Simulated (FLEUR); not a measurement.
**FeGe2: a ladder in all numerical settings together**

Aim: see how far the moments and order energies of FeGe2 move with all numerical settings together, and what each rung costs.

Program: FLEUR MaX-R8.1. Level of theory: PBE; all-electron FLAPW, Dirac cores, scalar-relativistic bands. Results are calculated unless marked as measured.

### Step 1. The starting structure

Symmetry: I4/mcm, No. 140, tetragonal system. Conventional cell: a = 5.919 Å, b = 5.919 Å, c = 4.903 Å, α = 90.00°, β = 90.00°, γ = 90.00°. Nearest to Fe lie 2 Fe at 2.45 Å and 8 Ge at 2.55 Å. Nearest to Ge lie 4 Fe at 2.55 Å and 1 Ge at 2.59 Å. Farther neighbours are not listed.

Structure file:

```cif
data_structure
_symmetry_space_group_name_H-M 'P 1'
_symmetry_Int_Tables_number 1
_cell_length_a 4.8505
_cell_length_b 4.8505
_cell_length_c 4.8505
_cell_angle_alpha 104.799
_cell_angle_beta 104.799
_cell_angle_gamma 119.285
_cell_volume 85.89
loop_
_atom_site_label
_atom_site_type_symbol
_atom_site_fract_x
_atom_site_fract_y
_atom_site_fract_z
_atom_site_occupancy
Fe1 Fe 0.75000 0.75000 0.00000 1
Fe2 Fe 0.25000 0.25000 0.00000 1
Ge3 Ge 0.15489 0.65489 0.80979 1
Ge4 Ge 0.34511 0.15489 0.50000 1
Ge5 Ge 0.65489 0.84511 0.50000 1
Ge6 Ge 0.84511 0.34511 0.19021 1
```

The cell comes from a database of computed structures and need not be the stable phase.

### Step 2. Rung 1 (Kmax 2.36 1/bohr, mesh 4×4×4), start ferro ++

Kmax, the angular cutoffs and the mesh rise along the ladder, not all at every rung.

inpgen writes inp.xml from crystal.txt; cutoffs, mixing, functional, smearing and local orbitals are then set in the file. The k list default-1 (kpts.xml, not shown) is a Γ-centred 4×4×4 mesh; where the ranks do not divide the number of points, some are split in two of half the weight.

Contents of inp.xml:

```
<?xml version="1.0" encoding="UTF-8" standalone="no"?>
<fleurInput fleurInputVersion="0.39">
   <comment>
      FeGe2
   </comment>
   <calculationSetup>
      <cutoffs Kmax="2.36" Gmax="7.1" GmaxXC="7.1" numbands="0"/>
      <scfLoop itmax="90" minDistance="0.00002" maxIterBroyd="15" imix="Anderson" alpha="0.05" precondParam="0.0" spinf="2.0" sdNocoIR="T"/>
      <coreElectrons ctail="T" frcor="F" kcrel="0" coretail_lmax="0"/>
      <xcFunctional name="pbe" relativisticCorrections="F"/>
      <magnetism jspins="2"/>
      <soc l_soc="F" theta="0.0" phi="0.0" spav="F"/>
      <expertModes spex="0" secvar="F"/>
      <geometryOptimization l_f="F" forcealpha="1.0" forcemix="BFGS" epsdisp="0.00001" epsforce="0.00001"/>
      <ldaU l_linMix="F" mixParam="0.05" spinf="1.0"/>
   </calculationSetup>
   <cell>
      <bzIntegration valenceElectrons="88.0" mode="hist" fermiSmearingEnergy="0.00110248">
         <kPointListSelection listName="default-1"/>
         <xi:include xmlns:xi="http://www.w3.org/2001/XInclude" href="kpts.xml"> </xi:include>
      </bzIntegration>
      <xi:include xmlns:xi="http://www.w3.org/2001/XInclude" href="sym.xml"> </xi:include>
      <bulkLattice scale="1.0">
         <bravaisMatrix>
            <row-1>   -5.5927513554663211     5.5927513554663211     4.6324803099200746</row-1>
            <row-2>    5.5927513554663211    -5.5927513554663211     4.6324803099200746</row-2>
            <row-3>    5.5927513554663211     5.5927513554663211    -4.6324803099200746</row-3>
         </bravaisMatrix>
      </bulkLattice>
   </cell>
   <atomSpecies>
      <species name="Iron (Fe) 2.800" element="Fe" atomicNumber="26">
         <mtSphere radius="2.26" gridPoints="747" logIncrement="0.016"/>
         <atomicCutoffs lmax="6" lnonsphr="4"/>
         <electronConfig flipSpins="F">
            <coreConfig>(1s1/2) (2s1/2) (2p1/2) (2p3/2)</coreConfig>
            <valenceConfig>(3s1/2) (3p1/2) (3p3/2) (4s1/2) (3d3/2) (3d5/2)</valenceConfig>
            <stateOccupation state="(3d3/2)" spinUp="1.4" spinDown="1.0"/>
            <stateOccupation state="(3d5/2)" spinUp="3.0" spinDown="0.6"/>
         </electronConfig>
         <energyParameters s="4" p="4" d="3" f="4"/>
         <lo type="SCLO" l="0" n="3" eDeriv="0"/>
         <lo type="SCLO" l="1" n="3" eDeriv="0"/>
      </species>
      <species name="Germanium (Ge)" element="Ge" atomicNumber="32">
         <mtSphere radius="2.44" gridPoints="807" logIncrement="0.015"/>
         <atomicCutoffs lmax="6" lnonsphr="4"/>
         <electronConfig flipSpins="F">
            <coreConfig>(1s1/2) (2s1/2) (2p1/2) (2p3/2) (3s1/2) (3p1/2) (3p3/2)</coreConfig>
            <valenceConfig>(4s1/2) (3d3/2) (3d5/2) (4p1/2) (4p3/2)</valenceConfig>
            <stateOccupation state="(4p1/2)" spinUp="0.333333" spinDown="0.333333"/>
            <stateOccupation state="(4p3/2)" spinUp="0.666667" spinDown="0.666667"/>
         </electronConfig>
         <energyParameters s="4" p="4" d="3" f="4"/>
      </species>
   </atomSpecies>
   <atomGroups>
      <atomGroup species="Iron (Fe) 2.800">
         <relPos label="                   1">-1.000/4.000 -1.000/4.000 .0000000000</relPos>
         <relPos label="                   2">1.000/4.000 1.000/4.000 .0000000000</relPos>
         <force calculate="T" relaxXYZ="TTT"/>
      </atomGroup>
      <atomGroup species="Germanium (Ge)">
         <relPos label="                   3">.1548926100 -.3451073900 -.1902147800</relPos>
         <relPos label="                   4">.3451073900 .1548926100 1.000/2.000</relPos>
         <relPos label="                   5">-.3451073900 -.1548926100 1.000/2.000</relPos>
         <relPos label="                   6">-.1548926100 .3451073900 .1902147800</relPos>
         <force calculate="T" relaxXYZ="TTT"/>
      </atomGroup>
   </atomGroups>
   <output dos="F" band="F" slice="F">
      <bandDOS minEnergy="-.5*Htr" maxEnergy="0.5*Htr" sigma="0.015" storeEVData="T"/>
      <plotting iplot="0" polar="F">
         <plot TwoD="T" vec1="  1.0  0.0  0.0" vec2="  0.0  1.0  0.0" vec3="  0.0  0.0  1.0" zero="  0.0  0.0  0.0" file="plot"/>
      </plotting>
      <moessbauerParams electricFieldGradient="F" isomerShift="F" coreHyperfine="F" valenceHyperfine="F"/>
   </output>
</fleurInput>
```

Contents of crystal.txt:

```
FeGe2
&input film=F cartesian=F /
-2.95955656360  2.95955656360  2.45140301000
2.95955656360  -2.95955656360  2.45140301000
2.95955656360  2.95955656360  -2.45140301000
1.8897261246
1.0 1.0 1.0

6
26 0.75000000000  0.75000000000  0.00000000000 : 2.800
26 0.25000000000  0.25000000000  0.00000000000 : 2.800
32 0.15489261000  0.65489261000  0.80978522000
32 0.34510739000  0.15489261000  0.50000000000
32 0.65489261000  0.84510739000  0.50000000000
32 0.84510739000  0.34510739000  0.19021478000

&kpt div1=4 div2=4 div3=4 gamma=T /
```

The run is started by

```
> OMP_NUM_THREADS=1 inpgen -f crystal.txt > inpgen.log  # inp.xml is then edited as shown
> OMP_NUM_THREADS=1 mpirun -n 4 fleur_MPI > fleur.log
```

Log:

```text
Welcome to FLEUR        (www.flapw.de)
      MaX-Release 8.1          (www.max-centre.eu)

 ========== k-point set info ==========
 Selected k-point list: default-1
 k-point list type: mesh
 0 x 0 x 0
 Number of k points: 16

 ------------Calculation Setup---------------------------
 Number of MPI-tasks      :            4
 Number of PE/node        :            4
 Number of OMP-threads    :            1
 k-points in parallel     :            4
 pe's per k-point         :            1
 No of k-point loops      :            4
 Eigenvalue solver        :       lapack
 Number of basis functions:          170
 Approximate size of matrices (H+S) per k-point:         0.000 GB
 --------------------------------------------------------
 Iteration:     1   Distance:      23.08850583 me/bohr^3
 Iteration:     2   Distance:      21.99473621 me/bohr^3
 Iteration:     3   Distance:      13.03047316 me/bohr^3
 Iteration:     4   Distance:       6.40029797 me/bohr^3
 Iteration:     5   Distance:       3.92935124 me/bohr^3
 Iteration:     6   Distance:       3.44784414 me/bohr^3
 Iteration:     7   Distance:       4.39477666 me/bohr^3
 Iteration:     8   Distance:       3.67706131 me/bohr^3
 Iteration:     9   Distance:       4.39621806 me/bohr^3
 Iteration:    10   Distance:       4.22848245 me/bohr^3
[... 15 iterations left out ...]
 Iteration:    26   Distance:       0.01483523 me/bohr^3
 Iteration:    27   Distance:       0.00136374 me/bohr^3
 Iteration:    28   Distance:       0.00123347 me/bohr^3
 Iteration:    29   Distance:       0.00043571 me/bohr^3
 Iteration:    30   Distance:       0.00042101 me/bohr^3
 Iteration:    31   Distance:       0.00015271 me/bohr^3
 Iteration:    32   Distance:       0.00009923 me/bohr^3
 Iteration:    33   Distance:       0.00004508 me/bohr^3
 Iteration:    34   Distance:       0.00003030 me/bohr^3
 Iteration:    35   Distance:       0.00001203 me/bohr^3

 ********************************************************************
 Run finished successfully
 Stop message:
   all done
 ********************************************************************

--- out.xml (last complete iteration) ---
<iteration numberForCurrentRun="   35" overallNumber="   35">
         [... left out ...]
         <bandgap value="0.0386096583" units="eV"/>
         <sumValenceSingleParticleEnergies value="-52.3068042935" units="Htr"/>
         <FermiEnergy value="0.3149367761" units="Htr"/>
         <valenceDensity>
            <mtCharges spin="1">
               <mtCharge atomType="1" total="7.8218452" s="1.1595340" p="3.1597634" d="3.4808363" f="0.0137421"/>
               <mtCharge atomType="2" total="6.2894105" s="0.6497288" p="0.6198957" d="4.9865590" f="0.0187778"/>
            </mtCharges>
            <mtCharges spin="2">
               <mtCharge atomType="1" total="6.9890679" s="1.1508819" p="3.1535607" d="2.6649263" f="0.0132825"/>
               <mtCharge atomType="2" total="6.3004891" s="0.6482222" p="0.6417267" d="4.9845827" f="0.0149032"/>
            </mtCharges>
            <spinDependentCharge spin="1" total="44.8429294" interstitial="4.0415971" mtSpheres="40.8013323"/>
            <spinDependentCharge spin="2" total="43.1570706" interstitial="3.9769786" mtSpheres="39.1800920"/>
            <totalCharge value="88.0000000000"/>
         </valenceDensity>
         [... left out ...]
         <magneticMomentsInMTSpheres units="muBohr">
            <globalMagMoment atomType="1" vec="0.00000   0.00000   0.83278"/>
            <localMagMoment atomType="1" vec="0.00000   0.00000   0.83278"/>
            <globalMagMoment atomType="2" vec="0.00000   0.00000  -0.01108"/>
            <localMagMoment atomType="2" vec="0.00000   0.00000  -0.01108"/>
         </magneticMomentsInMTSpheres>
         [... left out ...]
         <totalEnergy value="   -10940.9383578214" units="Htr">
            <sumOfEigenvalues value="    -6303.1909229397">
               <coreElectrons value="-6250.8841186462"/>
               <valenceElectrons value="-52.3068042935"/>
            </sumOfEigenvalues>
            <densityCoulombPotentialIntegral value="-16896.3543918236"/>
            <densityEffectivePotentialIntegral value="-17455.8955828327"/>
            <chargeDenXCDenIntegral value="-430.4083948199"/>
            <FockExchangeEnergyValence value="0.0000000000"/>
            <FockExchangeEnergyCore value="0.0000000000"/>
         [... left out ...]
            <tkbTimesEntropy value="0.0004552997"/>
            <freeEnergy value="-10940.9388131211"/>
            <extrapolationTo0K value="-10940.9385854712"/>
         </totalEnergy>
         <densityConvergence units="me/bohr^3">
            <chargeDensity spin="1" distance="0.0000047793"/>
            <chargeDensity spin="2" distance="0.0000096893"/>
            <overallChargeDensity distance="0.0000120349"/>
            <spinDensity distance="0.0000094133"/>
         </densityConvergence>
      </iteration>
```

Run time: 12 s. Hardware: 4 MPI ranks of Intel Xeon Platinum 8488C (Sapphire Rapids), shared host; peak memory 0.21 GiB.

Spin moment in the muffin-tin sphere by atom:

```tsv
atom	spin moment in the muffin-tin sphere (μB)
Fe1	0.833
Fe2	0.833
Ge3	-0.011
Ge4	-0.011
Ge5	-0.011
Ge6	-0.011
```

Read from the output:

```
free energy                                                       : -297718.1119 eV
program's band gap on this mesh (in a metal only a level spacing) : 0.03861 eV
magnetization                                                     : 1.686 μB
final state                                                       : ferromagnetic
```

After 35 cycles the largest moment stands at 0.833 μB.

### Step 3. Rung 1 (Kmax 2.36 1/bohr, mesh 4×4×4), start antiferro +-

The second start gives the energy difference between the two end states, the quantity that is followed up the ladder.

inp.xml, as its differences from that of step 2:

```diff
@@ -44,2 +44,15 @@
       </species>
+      <species name="Iron (Fe) -2.800" element="Fe" atomicNumber="26">
+         <mtSphere radius="2.26" gridPoints="747" logIncrement="0.016"/>
+         <atomicCutoffs lmax="6" lnonsphr="4"/>
+         <electronConfig flipSpins="F">
+            <coreConfig>(1s1/2) (2s1/2) (2p1/2) (2p3/2)</coreConfig>
+            <valenceConfig>(3s1/2) (3p1/2) (3p3/2) (4s1/2) (3d3/2) (3d5/2)</valenceConfig>
+            <stateOccupation state="(3d3/2)" spinUp="1.0" spinDown="1.4"/>
+            <stateOccupation state="(3d5/2)" spinUp="0.6" spinDown="3.0"/>
+         </electronConfig>
+         <energyParameters s="4" p="4" d="3" f="4"/>
+         <lo type="SCLO" l="0" n="3" eDeriv="0"/>
+         <lo type="SCLO" l="1" n="3" eDeriv="0"/>
+      </species>
       <species name="Germanium (Ge)" element="Ge" atomicNumber="32">
@@ -59,2 +72,5 @@
          <relPos label="                   1">-1.000/4.000 -1.000/4.000 .0000000000</relPos>
+         <force calculate="T" relaxXYZ="TTT"/>
+      </atomGroup>
+      <atomGroup species="Iron (Fe) -2.800">
          <relPos label="                   2">1.000/4.000 1.000/4.000 .0000000000</relPos>
```

crystal.txt, as its differences from that of step 2:

```diff
@@ -10,3 +10,3 @@
 26 0.75000000000  0.75000000000  0.00000000000 : 2.800
-26 0.25000000000  0.25000000000  0.00000000000 : 2.800
+26 0.25000000000  0.25000000000  0.00000000000 : -2.800
 32 0.15489261000  0.65489261000  0.80978522000
```

Log:

```text
[banner, memory and clock lines left out]
Welcome to FLEUR        (www.flapw.de)
      MaX-Release 8.1          (www.max-centre.eu)

 ========== k-point set info ==========
 Selected k-point list: default-1
 k-point list type: mesh
 0 x 0 x 0
 Number of k points: 16

 [... set-up left out ...]
 Iteration:     1   Distance:      23.52495222 me/bohr^3
 Iteration:     2   Distance:      22.20860958 me/bohr^3
 Iteration:     3   Distance:      12.73800457 me/bohr^3
 Iteration:     4   Distance:      12.68535327 me/bohr^3
 Iteration:     5   Distance:       7.59582441 me/bohr^3
 Iteration:     6   Distance:       3.57007922 me/bohr^3
 Iteration:     7   Distance:       4.04973681 me/bohr^3
 Iteration:     8   Distance:       2.95019324 me/bohr^3
[... lines left out ...]
[... 23 iterations left out ...]
[... lines left out ...]
 Iteration:    38   Distance:       0.00176233 me/bohr^3
 Iteration:    39   Distance:       0.00082803 me/bohr^3
 Iteration:    40   Distance:       0.00078716 me/bohr^3
 Iteration:    41   Distance:       0.00009685 me/bohr^3
 Iteration:    42   Distance:       0.00006037 me/bohr^3
 Iteration:    43   Distance:       0.00001164 me/bohr^3

 ********************************************************************
 Run finished successfully
 Stop message:
   all done
 ********************************************************************

--- out.xml (last complete iteration) ---
<iteration numberForCurrentRun="   43" overallNumber="   43">
         [... left out ...]
         <bandgap value="0.0000000000" units="eV"/>
         <sumValenceSingleParticleEnergies value="-52.2403329279" units="Htr"/>
         <FermiEnergy value="0.3142830715" units="Htr"/>
         [... left out ...]
         <magneticMomentsInMTSpheres units="muBohr">
            <globalMagMoment atomType="1" vec="0.00000   0.00000   0.00000"/>
            <globalMagMoment atomType="2" vec="0.00000   0.00000   0.00000"/>
            <globalMagMoment atomType="3" vec="0.00000   0.00000   0.00000"/>
         </magneticMomentsInMTSpheres>
         [... left out ...]
         <totalEnergy value="   -10940.9321924671" units="Htr">
            <sumOfEigenvalues value="    -6303.1406352743">
               <coreElectrons value="-6250.9003023464"/>
               <valenceElectrons value="-52.2403329279"/>
            </sumOfEigenvalues>
         [... left out ...]
            <freeEnergy value="-10940.9329455735"/>
            <extrapolationTo0K value="-10940.9325690203"/>
         </totalEnergy>
         <densityConvergence units="me/bohr^3">
            <chargeDensity spin="1" distance="0.0000052016"/>
            <chargeDensity spin="2" distance="0.0000094868"/>
            <overallChargeDensity distance="0.0000099339"/>
            <spinDensity distance="0.0000116375"/>
         </densityConvergence>
      </iteration>
```

Run time: 18 s. Hardware: 4 MPI ranks; peak memory 0.29 GiB; 69 s of CPU time.

The spin moment in the muffin-tin sphere vanishes on all atoms.

Read from the output:

| Property | Result |
| --- | --- |
| free energy | -297717.9523 eV |
| program's band gap on this mesh (in a metal only a level spacing) | 0 eV |
| final state | non-magnetic |

This start lies +79.8 meV a seeded atom from the first; its moments have collapsed.

### Step 4. Rung 2 (Kmax 2.9 1/bohr, mesh 6×6×6), start ferro ++

The k list default-1 (kpts.xml, not shown) is a Γ-centred 6×6×6 mesh.

inp.xml, as its differences from that of step 3:

```diff
@@ -6,3 +6,3 @@
    <calculationSetup>
-      <cutoffs Kmax="2.36" Gmax="7.1" GmaxXC="7.1" numbands="0"/>
+      <cutoffs Kmax="2.9" Gmax="8.7" GmaxXC="8.7" numbands="0"/>
       <scfLoop itmax="90" minDistance="0.00002" maxIterBroyd="15" imix="Anderson" alpha="0.05" precondParam="0.0" spinf="2.0" sdNocoIR="T"/>
@@ -33,3 +33,3 @@
          <mtSphere radius="2.26" gridPoints="747" logIncrement="0.016"/>
-         <atomicCutoffs lmax="6" lnonsphr="4"/>
+         <atomicCutoffs lmax="6" lnonsphr="6"/>
          <electronConfig flipSpins="F">
@@ -44,18 +44,5 @@
       </species>
-      <species name="Iron (Fe) -2.800" element="Fe" atomicNumber="26">
-         <mtSphere radius="2.26" gridPoints="747" logIncrement="0.016"/>
-         <atomicCutoffs lmax="6" lnonsphr="4"/>
-         <electronConfig flipSpins="F">
-            <coreConfig>(1s1/2) (2s1/2) (2p1/2) (2p3/2)</coreConfig>
-            <valenceConfig>(3s1/2) (3p1/2) (3p3/2) (4s1/2) (3d3/2) (3d5/2)</valenceConfig>
-            <stateOccupation state="(3d3/2)" spinUp="1.0" spinDown="1.4"/>
-            <stateOccupation state="(3d5/2)" spinUp="0.6" spinDown="3.0"/>
-         </electronConfig>
-         <energyParameters s="4" p="4" d="3" f="4"/>
-         <lo type="SCLO" l="0" n="3" eDeriv="0"/>
-         <lo type="SCLO" l="1" n="3" eDeriv="0"/>
-      </species>
       <species name="Germanium (Ge)" element="Ge" atomicNumber="32">
          <mtSphere radius="2.44" gridPoints="807" logIncrement="0.015"/>
-         <atomicCutoffs lmax="6" lnonsphr="4"/>
+         <atomicCutoffs lmax="6" lnonsphr="6"/>
          <electronConfig flipSpins="F">
@@ -72,5 +59,2 @@
          <relPos label="                   1">-1.000/4.000 -1.000/4.000 .0000000000</relPos>
-         <force calculate="T" relaxXYZ="TTT"/>
-      </atomGroup>
-      <atomGroup species="Iron (Fe) -2.800">
          <relPos label="                   2">1.000/4.000 1.000/4.000 .0000000000</relPos>
```

crystal.txt, as its differences from that of step 3:

```diff
@@ -10,3 +10,3 @@
 26 0.75000000000  0.75000000000  0.00000000000 : 2.800
-26 0.25000000000  0.25000000000  0.00000000000 : -2.800
+26 0.25000000000  0.25000000000  0.00000000000 : 2.800
 32 0.15489261000  0.65489261000  0.80978522000
@@ -16,2 +16,2 @@
 
-&kpt div1=4 div2=4 div3=4 gamma=T /
+&kpt div1=6 div2=6 div3=6 gamma=T /
```

Log:

```text
[banner, memory and clock lines left out]
Welcome to FLEUR        (www.flapw.de)
      MaX-Release 8.1          (www.max-centre.eu)

 ========== k-point set info ==========
 Selected k-point list: default-1
 k-point list type: mesh
 0 x 0 x 0
 Number of k points: 32

 [... set-up left out ...]
 Iteration:     1   Distance:      24.06895743 me/bohr^3
 Iteration:     2   Distance:      18.59158867 me/bohr^3
 Iteration:     3   Distance:      14.40375383 me/bohr^3
 Iteration:     4   Distance:       9.71196719 me/bohr^3
 Iteration:     5   Distance:       6.02587005 me/bohr^3
[...]
<sumOfEigenvalues value="    -6289.7401379689">
               <coreElectrons value="-6242.4389586473"/>
               <valenceElectrons value="-47.3011793216"/>
            </sumOfEigenvalues>
         [... left out ...]
            <freeEnergy value="-10941.7878875381"/>
            <extrapolationTo0K value="-10941.7877584155"/>
         </totalEnergy>
         <densityConvergence units="me/bohr^3">
            <chargeDensity spin="1" distance="0.0000034547"/>
            <chargeDensity spin="2" distance="0.0000032464"/>
            <overallChargeDensity distance="0.0000037541"/>
            <spinDensity distance="0.0000055548"/>
         </densityConvergence>
      </iteration>
```

Elapsed: 23 s, on 4 MPI ranks; peak memory 0.24 GiB; 91 s of CPU time.

This step gave:

```
free energy                                                       : -297741.2164 eV
program's band gap on this mesh (in a metal only a level spacing) : 0.006383 eV
magnetization                                                     : 2.440 μB
final state                                                       : ferromagnetic, with opposed induced moments
largest moment                                                    : 1.356 μB
```

The largest moment moves by +0.52 μB from rung 1, at 1.9 times its CPU time.

(Continued in part 2 of 3.)

[Logs and program files are shortened in this print: banners, set-up blocks, solver, clock and traceback lines can be left out without a mark of their own.]

[Logs are printed without paths, hosts, clocks, repeated set-up lines and the standing remarks that a program may print on its own settings, such as how far it seeks lower states.]

[Hosts, paths, dates, database ids (printed as entryN), source tags and the programs' standing remarks are cut or masked in the printed files.]

[Where a cell is said to come from a database of computed structures, the database is the Materials Project.]
